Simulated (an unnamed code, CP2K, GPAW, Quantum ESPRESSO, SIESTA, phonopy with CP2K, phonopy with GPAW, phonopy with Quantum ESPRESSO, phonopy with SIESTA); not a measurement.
## BaTiO3 (Pm-3m): frozen phonons in the unit cell

Is this structure of BaTiO3 (Pm-3m) stable at the zone centre, and do the programs agree?

Program: the unnamed code. Level of theory: DFT LDA, scalar-relativistic, plane waves, PAW (first level). Results are calculated unless marked as measured.

## (1) Set-up

It takes space group Pm-3m (No. 221, cubic). The conventional cell has a = 4.006 Å, b = 4.006 Å, c = 4.006 Å, α = 90.00°, β = 90.00°, γ = 90.00°. Nearest to Ba lie 12 O at 2.83 Å. Nearest to Ti lie 6 O at 2.00 Å. Nearest to O lie 2 Ti at 2.00 Å and 4 Ba at 2.83 Å. Farther neighbours and most contacts between anions are not listed.

## (2) A first look

A cheap run with smearing and empty bands tells whether the crystal has a gap, which sets the smearing width and the k meshes later on.

Input file input.yaml:

```yaml
crystal:
  lattice:
    - [4.006, 0.0, 0.0]
    - [0.0, 4.006, 0.0]
    - [0.0, 0.0, 4.006]
  atoms:
    - { symbol: Ba, position: [0.5, 0.5, 0.5] }
    - { symbol: Ti, position: [0.0, 0.0, 0.0] }
    - { symbol: O, position: [0.5, 0.0, 0.0] }
    - { symbol: O, position: [0.0, 0.5, 0.0] }
    - { symbol: O, position: [0.0, 0.0, 0.5] }
kpoints:
  mp_grid: { grid: [4, 4, 4] }
hamiltonian:
  xc: lda
scf:
  occupations: { method: gaussian, width: 0.1 }
output:
  forces: true
  stress: true
  eigenvalues: true
```

Launch:

```sh
dft run input.yaml --threads 4 --pin off --max-ram 9216MiB --backend cpu --events-out ev --progress --plain --runs-dir out
```

Numbers of over 12 decimals in the logs are rounded to 6 here.

The program printed:

```text
Engine: dft, x86_64-unknown-linux-gnu
Pseudopotentials: kind: paw
Pseudopotential: Ba, paw, valence charge 10, recommended cutoff 420 eV (normal), Ba.paw
Pseudopotential: Ti, paw, valence charge 12, recommended cutoff 420 eV (normal), Ti.paw
Pseudopotential: O, paw, valence charge 6, recommended cutoff 420 eV (normal), O.paw
Functional definition: SPW92
  exchange = slater_x
  correlation = pw_c
Crystal: 5 atoms, lattice volume = 64.288 Å³
Basis set: ecut = 420 eV, 1237 PW (Γ)
Bands: 25, of which v1, the nominal top of the filled ones, is band 20 counted from 1 (19 counted from 0)
Symmetry: 48 space group operations
Space group: Pm-3m (ITA 221), of the structure as read, at distance tolerance 4.0e-5 Å
k-points: 10 of 64
Non-local potential: Ba, projectors of the file, l = 0: 3, l = 1: 2, l = 2: 2, l = 3: 2
Non-local potential: Ti, projectors of the file, l = 0: 3, l = 1: 2, l = 2: 3, l = 3: 1
[...]
--- Forces (eV/Å), atoms counted from 1 ---
  atom   1  Ba     0.00000000     0.00000000     0.00000000
  atom   2  Ti    -0.00000000    -0.00000000     0.00000000
  atom   3  O     -0.00000000    -0.00000000    -0.00000000
  atom   4  O      0.00000000     0.00000000    -0.00000000
  atom   5  O      0.00000000     0.00000000     0.00000000
  max |Σ_I F_I| component: 1.17e-29 eV/Å
--- Stress (GPa, compression-positive) ---
       -9.319528       0.000000       0.000000
        0.000000      -9.319528      -0.000000
        0.000000      -0.000000      -9.319528
  P = ⅓ Tr σ = -9.3195 GPa (-93.195 kbar)
--- Band table (eV; the first three rows and the last of 10) ---
  k-point 0: bands = [... 16 lower, 8.7652, 9.7839, 9.7839, 9.7839, 11.5904, 11.5904, 11.5904, 13.8566, ... 1 higher]
  k-point 1: bands = [... 16 lower, 8.3404, 8.6779, 9.4497, 9.4497, 11.6544, 12.5688, 12.5688, 13.8600, ... 1 higher]
  k-point 2: bands = [... 16 lower, 8.0499, 8.0499, 9.2094, 9.2094, 11.7211, 13.3598, 13.3598, 13.8625, ... 1 higher]
  k-point 9: bands = [... 16 lower, 7.5356, 9.8885, 9.8885, 9.8885, 14.0448, 14.0448, 14.0448, 16.6561, ... 1 higher]
[key lines of the parts left out:]
SCF converged after 6 iterations
Free energy (F): -9904.374895 eV
Fermi energy:    10.739563 eV
```

Wall time 0.44 s (4 threads of Intel Xeon Platinum 8488C (Sapphire Rapids), shared host); peak memory 0.4 GiB.

Numbers from this step:

* pressure: -9.320 GPa
* gap on the k-mesh: 1.702 eV
* volume per atom: 12.86 Å³

A gap of 1.7 eV opens on this mesh, so the crystal is taken as an insulator; the start stands at -9.3 GPa.

## (3) Rough relaxation

The start is far from rest, so a first relaxation with loose thresholds takes it most of the way.

Changes to input.yaml since step 2:

```diff
@@ -12,3 +12,3 @@
 kpoints:
-  mp_grid: { grid: [4, 4, 4] }
+  mp_grid: { grid: [6, 6, 6] }
 hamiltonian:
@@ -21 +21,6 @@
   eigenvalues: true
+relax:
+  adjacent_minimum: "off"
+  f_tol: 0.05
+  max_steps: 80
+  cell: { stress_tol: 0.5 }
```

The program printed:

```text
[...]
Crystal: 5 atoms, lattice volume = 64.288 Å³
Basis set: ecut = 420 eV, 1237 PW (Γ)
Bands: 25, of which v1, the nominal top of the filled ones, is band 20 counted from 1 (19 counted from 0)
Symmetry: 48 space group operations
[...]
k-points: 20 of 216
[...]
SCF iter   1: F=—  HF=-9904.437845 eV  |F-HF|=—  |Δ(HF+E_count)|=         —  Δρ=1.91e-2  dr2=2.32e-1  ethr=1.77e-3  ⟨swp⟩=5.8  Hψ=2427  notcnv=0
[...]
SCF iter   6: F=-9904.391602 eV  HF=-9904.391602 eV  |F-HF|=2.77e-8  |Δ(HF+E_count)|=   3.31e-7  Δρ=9.23e-6  dr2=4.80e-8  ethr=2.50e-10  ⟨swp⟩=10.3  Hψ=2857  notcnv=0
SCF 1 converged in 6 iterations: F = -9904.391602 eV  dr2 = 4.80e-8
[...]
P = ⅓ Tr σ = -0.4493 GPa (-4.493 kbar)
--- Band table (eV; the first three rows and the last of 20) ---
  k-point 0: bands = [... 16 lower, 9.4206, 10.5888, 10.5888, 10.5888, 12.4557, 12.4557, 12.4557, 14.9875, ... 1 higher]
  k-point 1: bands = [... 16 lower, 9.1784, 9.9254, 10.3864, 10.3864, 12.4917, 13.0310, 13.0310, 14.9944, ... 1 higher]
  k-point 2: bands = [... 16 lower, 8.8215, 9.0114, 10.0892, 10.0892, 12.5659, 13.9636, 13.9636, 15.0003, ... 1 higher]
  k-point 19: bands = [... 16 lower, 8.3308, 10.6332, 10.6332, 10.6332, 15.1396, 15.1396, 15.1396, 17.6590, ... 1 higher]
--- Relaxed structure (3 steps of the walk, 3 accepted, 1 SCFs on fresh bases) ---
  F+E_penalty+E_count = -9904.49510817 eV   max|allowed force component| = 1.124e-30 eV/Å   (the final SCF, on the basis selected at the relaxed cell)
  cell:  # Å, volume = 61.0484 Å³
    - [3.937537, 0, 0]
    - [0, 3.937537, 0.0]
    - [0, 0.0, 3.937537]
  atoms:
    - { symbol: Ba, position: [0.5, 0.5, 0.5] }
    - { symbol: Ti, position: [0, 0, 0] }
    - { symbol: O, position: [0.5, 0, 0] }
    - { symbol: O, position: [0, 0.5, 0] }
    - { symbol: O, position: [0, 0, 0.5] }
[key lines of the parts left out:]
SCF converged after 6 iterations
Free energy (F): -9904.495108 eV
Fermi energy:    11.544955 eV
```

The job ended after 2.1 s (4 threads; peak memory 0.45 GiB).

Step by step:

| step | energy less that of the first step (eV) | largest force component (eV/Å) | pressure (GPa) | volume (Å³) |
| --- | --- | --- | --- | --- |
| 1 | 0.0000 | 0.0000 | -9.36 | 64.29 |
| 2 | -0.1159 | 0.0000 | 1.33 | 60.62 |
| 3 | -0.1154 | 0.0000 | -0.11 | 61.05 |
| 4* | -0.1035 | 0.0000 | -0.45 | 61.05 |

Relaxation steps marked * repeat the geometry before them on a plane-wave basis chosen anew for their cell, so energy and pressure can jump there.

The run keeps the 48 symmetry operations that it works with, so distortions that break them were not tested.

| conventional cell, symmetrised | before | after | change |
| --- | --- | --- | --- |
| a (Å) | 4.006 | 3.938 | -1.7 % |
| b (Å) | 4.006 | 3.938 | -1.7 % |
| c (Å) | 4.006 | 3.938 | -1.7 % |
| volume (Å³/atom) | 12.86 | 12.21 | -5.0 % |

The relaxed structure:

```xyz
5
Lattice="3.9375 0.0000 0.0000 0.0000 3.9375 0.0000 0.0000 0.0000 3.9375" Properties=species:S:1:pos:R:3 pbc="T T T"
Ba    1.9688    1.9688    1.9688
Ti    0.0000    0.0000    0.0000
O     1.9688    0.0000    0.0000
O     0.0000    1.9688    0.0000
O     0.0000    0.0000    1.9688
```

Worked out from the results:

| Item | Value |
| --- | --- |
| pressure | -0.4493 GPa |
| gap on the k-mesh | 1.823 eV |
| volume per atom | 12.21 Å³ |

## (4) Relaxing the cell and atoms

Harmonic phonons need atoms free of forces, and the cell at zero pressure is wanted, so the reference level first brings cell and atoms to rest.

Changes to input.yaml since step 3:

```diff
@@ -2,5 +2,5 @@
   lattice:
-    - [4.006, 0.0, 0.0]
-    - [0.0, 4.006, 0.0]
-    - [0.0, 0.0, 4.006]
+    - [3.9375373132, 0.0, 0.0]
+    - [0.0, 3.9375373132, 0.0]
+    - [0.0, 0.0, 3.9375373132]
   atoms:
@@ -16,3 +16,3 @@
 scf:
-  occupations: { method: gaussian, width: 0.1 }
+  occupations: { method: gaussian, width: 0.02 }
 output:
@@ -23,4 +23,4 @@
   adjacent_minimum: "off"
-  f_tol: 0.05
+  f_tol: 0.005
   max_steps: 80
-  cell: { stress_tol: 0.5 }
+  cell: { stress_tol: 0.05 }
```

The program printed:

```text
[...]
Crystal: 5 atoms, lattice volume = 61.048 Å³
Basis set: ecut = 420 eV, 1213 PW (Γ)
Bands: 25, of which v1, the nominal top of the filled ones, is band 20 counted from 1 (19 counted from 0)
Symmetry: 48 space group operations
[...]
k-points: 20 of 216
[...]
SCF iter   1: F=—  HF=-9904.536718 eV  |F-HF|=—  |Δ(HF+E_count)|=         —  Δρ=1.85e-2  dr2=2.01e-1  ethr=1.77e-3  ⟨swp⟩=6.5  Hψ=2534  notcnv=0
[...]
SCF iter   6: F=-9904.495108 eV  HF=-9904.495108 eV  |F-HF|=6.45e-9  |Δ(HF+E_count)|=   1.70e-7  Δρ=5.57e-6  dr2=1.67e-8  ethr=2.50e-10  ⟨swp⟩=9.6  Hψ=2616  notcnv=0
SCF 1 converged in 6 iterations: F = -9904.495108 eV  dr2 = 1.67e-8
[...]
relax step   1: F+E_penalty+E_count = -9904.49510817 eV  Δ(F+E_penalty+E_count) = +0.000e0 eV  max|allowed force component| = 9.414e-29 eV/Å  Δτ_max = 0.0000 Å  P = -0.449 GPa  Ω = 61.048 Å³  (6 SCF iters, dr2 threshold 1.00e-7 eV, accepted)
[...]
relax step   2: F+E_penalty+E_count = -9904.49600843 eV  Δ(F+E_penalty+E_count) = -9.003e-4 eV  max|allowed force component| = 6.640e-30 eV/Å  Δτ_max = 0.0000 Å  P = +0.036 GPa  Ω = 60.902 Å³  energy of the carried Pulay correction = +7.115e-4 eV  (6 SCF iters, dr2 threshold 5.00e-7 eV, accepted)
[...]
relax step   3: F+E_penalty+E_count = -9904.49529518 eV  Δ(F+E_penalty+E_count) = +7.132e-4 eV  max|allowed force component| = 1.007e-29 eV/Å  Δτ_max = 0.0000 Å  P = +0.018 GPa  Ω = 60.902 Å³  stress off target by 1.75e-2 GPa  SCF on the basis re-selected at this cell (its energy is not comparable with the rows above)  (8 SCF iters)
[...]
SCF converged after 8 iterations
Free energy (F): -9904.495295 eV
[...]
Internal energy: -9904.495295 eV  (E = F + TS)
E sigma→0 (E₀):  -9904.495295 eV
Fermi energy:    11.582314 eV
[...]
--- Stress (GPa, compression-positive) ---
        0.017524       0.000000       0.000000
        0.000000       0.017524       0.000000
       -0.000000       0.000000       0.017524
  P = ⅓ Tr σ = 0.0175 GPa (0.175 kbar)
--- Band table (eV; the first three rows and the last of 20) ---
  k-point 0: bands = [... 16 lower, 9.4518, 10.6274, 10.6274, 10.6274, 12.4960, 12.4960, 12.4960, 15.0402, ... 1 higher]
  k-point 1: bands = [... 16 lower, 9.2087, 9.9624, 10.4243, 10.4243, 12.5321, 13.0734, 13.0734, 15.0475, ... 1 higher]
  k-point 2: bands = [... 16 lower, 8.8540, 9.0460, 10.1260, 10.1260, 12.6067, 14.0098, 14.0098, 15.0537, ... 1 higher]
  k-point 19: bands = [... 16 lower, 8.3691, 10.6686, 10.6686, 10.6686, 15.1910, 15.1910, 15.1910, 17.7066, ... 1 higher]
--- Relaxed structure (2 steps of the walk, 2 accepted, 1 SCFs on fresh bases) ---
[...]
cell:  # Å, volume = 60.9024 Å³
    - [3.934397, 0.0, 0.0]
    - [0.0, 3.934397, 0.0]
    - [0.0, 0.0, 3.934397]
  atoms:
    - { symbol: Ba, position: [0.5, 0.5, 0.5] }
    - { symbol: Ti, position: [0, 0, 0] }
    - { symbol: O, position: [0.5, 0, 0] }
    - { symbol: O, position: [0, 0.5, 0] }
    - { symbol: O, position: [0, 0, 0.5] }
```

The job ended after 1.6 s (4 threads; peak memory 0.46 GiB).

Little changed from the start: no atom moved by 0.005 Å and no cell edge by 0.1 %.

Numbers from this step:

```
pressure          : 0.01752 GPa
gap on the k-mesh : 1.827 eV
volume per atom   : 12.18 Å³
```

## (5) Tight relaxation

Linear response wants forces and stress near zero, so the relaxation is tightened. Mesh or smearing change with it, which can move the cell a little.

Input file input.yaml:

```yaml
crystal:
  lattice:
    - [3.934396862, 0.0, 0.0]
    - [0.0, 3.934396862, 0.0]
    - [0.0, 0.0, 3.934396862]
  atoms:
    - { symbol: Ba, position: [0.5, 0.5, 0.5] }
    - { symbol: Ti, position: [0.0, 0.0, 0.0] }
    - { symbol: O, position: [0.5, 0.0, 0.0] }
    - { symbol: O, position: [0.0, 0.5, 0.0] }
    - { symbol: O, position: [0.0, 0.0, 0.5] }
kpoints:
  mp_grid: { grid: [6, 6, 6] }
hamiltonian:
  xc: lda
scf:
  occupations: { method: fixed }
output:
  forces: true
  stress: true
  eigenvalues: true
relax:
  adjacent_minimum: "off"
  f_tol: 0.001
  max_steps: 60
  cell: { stress_tol: 0.01 }
```

The program printed:

```text
[...]
Crystal: 5 atoms, lattice volume = 60.902 Å³
Basis set: ecut = 420 eV, 1213 PW (Γ)
Bands: 25, of which v1, the nominal top of the filled ones, is band 20 counted from 1 (19 counted from 0)
Symmetry: 48 space group operations
[...]
k-points: 20 of 216
[...]
SCF iter   1: F=—  HF=-9904.536696 eV  |F-HF|=—  |Δ(HF+E_count)|=         —  Δρ=1.85e-2  dr2=1.99e-1  ethr=1.77e-3  ⟨swp⟩=4.3  Hψ=2111  notcnv=0  defer=44
[...]
SCF iter   8: F=-9904.495295 eV  HF=-9904.495295 eV  |F-HF|=1.00e-10  |Δ(HF+E_count)|=   2.91e-8  Δρ=1.21e-6  dr2=6.84e-10  ethr=2.50e-10  ⟨swp⟩=10.7  Hψ=2772  notcnv=0
SCF 1 converged in 8 iterations: F = -9904.495295 eV  dr2 = 6.84e-10
[...]
relax step   1: F+E_penalty+E_count = -9904.49529518 eV  Δ(F+E_penalty+E_count) = +0.000e0 eV  max|allowed force component| = 1.341e-29 eV/Å  Δτ_max = 0.0000 Å  P = +0.018 GPa  Ω = 60.902 Å³  (8 SCF iters, dr2 threshold 1.00e-7 eV, accepted)
[...]
relax step   2: F+E_penalty+E_count = -9904.49526792 eV  Δ(F+E_penalty+E_count) = +2.726e-5 eV  max|allowed force component| = 2.130e-30 eV/Å  Δτ_max = 0.0000 Å  P = -0.001 GPa  Ω = 60.908 Å³  energy of the carried Pulay correction = -2.755e-5 eV  (4 SCF iters, dr2 threshold 7.66e-10 eV, accepted)
[...]
relax step   3: F+E_penalty+E_count = -9904.49526792 eV  Δ(F+E_penalty+E_count) = -7.276e-12 eV  max|allowed force component| = 3.116e-30 eV/Å  Δτ_max = 0.0000 Å  P = -0.001 GPa  Ω = 60.908 Å³  stress off target by 6.16e-4 GPa  SCF on the basis re-selected at this cell (its energy is not comparable with the rows above)  (5 SCF iters)
basis re-selected at this cell: Δ(F+E_penalty+E_count) = -7.276e-12 eV, ΔP = +0.001 GPa vs the last step (what re-selecting the basis moved, of the pressure what is left beyond the Pulay correction that the steps carried, after the strain that the cell walked since its last selection, with what the two solves' SCF thresholds leave and, on support functions, any second-order correction that the steps lacked; it is no  [...]
SCF converged after 5 iterations
Free energy (F): -9904.495268 eV
[...]
Internal energy: -9904.495268 eV  (E = F + TS)
E sigma→0 (E₀):  -9904.495268 eV
Fermi energy:    10.667249 eV
[...]
--- Stress (GPa, compression-positive) ---
       -0.000616      -0.000000       0.000000
       -0.000000      -0.000616       0.000000
       -0.000000       0.000000      -0.000616
  P = ⅓ Tr σ = -0.0006 GPa (-0.006 kbar)
--- Band table (eV; the first three rows and the last of 20) ---
  k-point 0: bands = [... 16 lower, 9.4506, 10.6259, 10.6259, 10.6259, 12.4944, 12.4944, 12.4944, 15.0382, ... 1 higher]
  k-point 1: bands = [... 16 lower, 9.2076, 9.9610, 10.4228, 10.4228, 12.5306, 13.0718, 13.0718, 15.0455, ... 1 higher]
  k-point 2: bands = [... 16 lower, 8.8528, 9.0446, 10.1246, 10.1246, 12.6051, 14.0080, 14.0080, 15.0517, ... 1 higher]
  k-point 19: bands = [... 16 lower, 8.3676, 10.6672, 10.6672, 10.6672, 15.1890, 15.1890, 15.1890, 17.7048, ... 1 higher]
--- Relaxed structure (2 steps of the walk, 2 accepted, 1 SCFs on fresh bases) ---
[...]
cell:  # Å, volume = 60.9080 Å³
    - [3.934518, 0, 0.0]
    - [0, 3.934518, 0.0]
    - [0.0, 0.0, 3.934518]
  atoms:
    - { symbol: Ba, position: [0.5, 0.5, 0.5] }
    - { symbol: Ti, position: [0, 0, 0] }
    - { symbol: O, position: [0.5, 0, 0] }
    - { symbol: O, position: [0, 0.5, 0] }
    - { symbol: O, position: [0, 0, 0.5] }
```

It took 1.6 s on 4 threads; peak memory 0.44 GiB.

Little changed from the start: no atom moved by 0.005 Å and no cell edge by 0.1 %.

Numbers from this step:

```
pressure : -6.16e-4 GPa
```

The pressure is down to 6.2e-4 GPa, small enough for phonons.

(Continued in part 2 of 4.)

[Host names and launcher messages were left out of these logs when they were recorded.]

[Logs are printed without paths, hosts, clocks, repeated set-up lines and the standing remarks that a program may print on its own settings, such as how far it seeks lower states.]

[Hosts, paths, dates, database ids (printed as entryN), source tags and the programs' standing remarks are cut or masked in the printed files.]

[This study's Quantum ESPRESSO runs used version 7.5.]
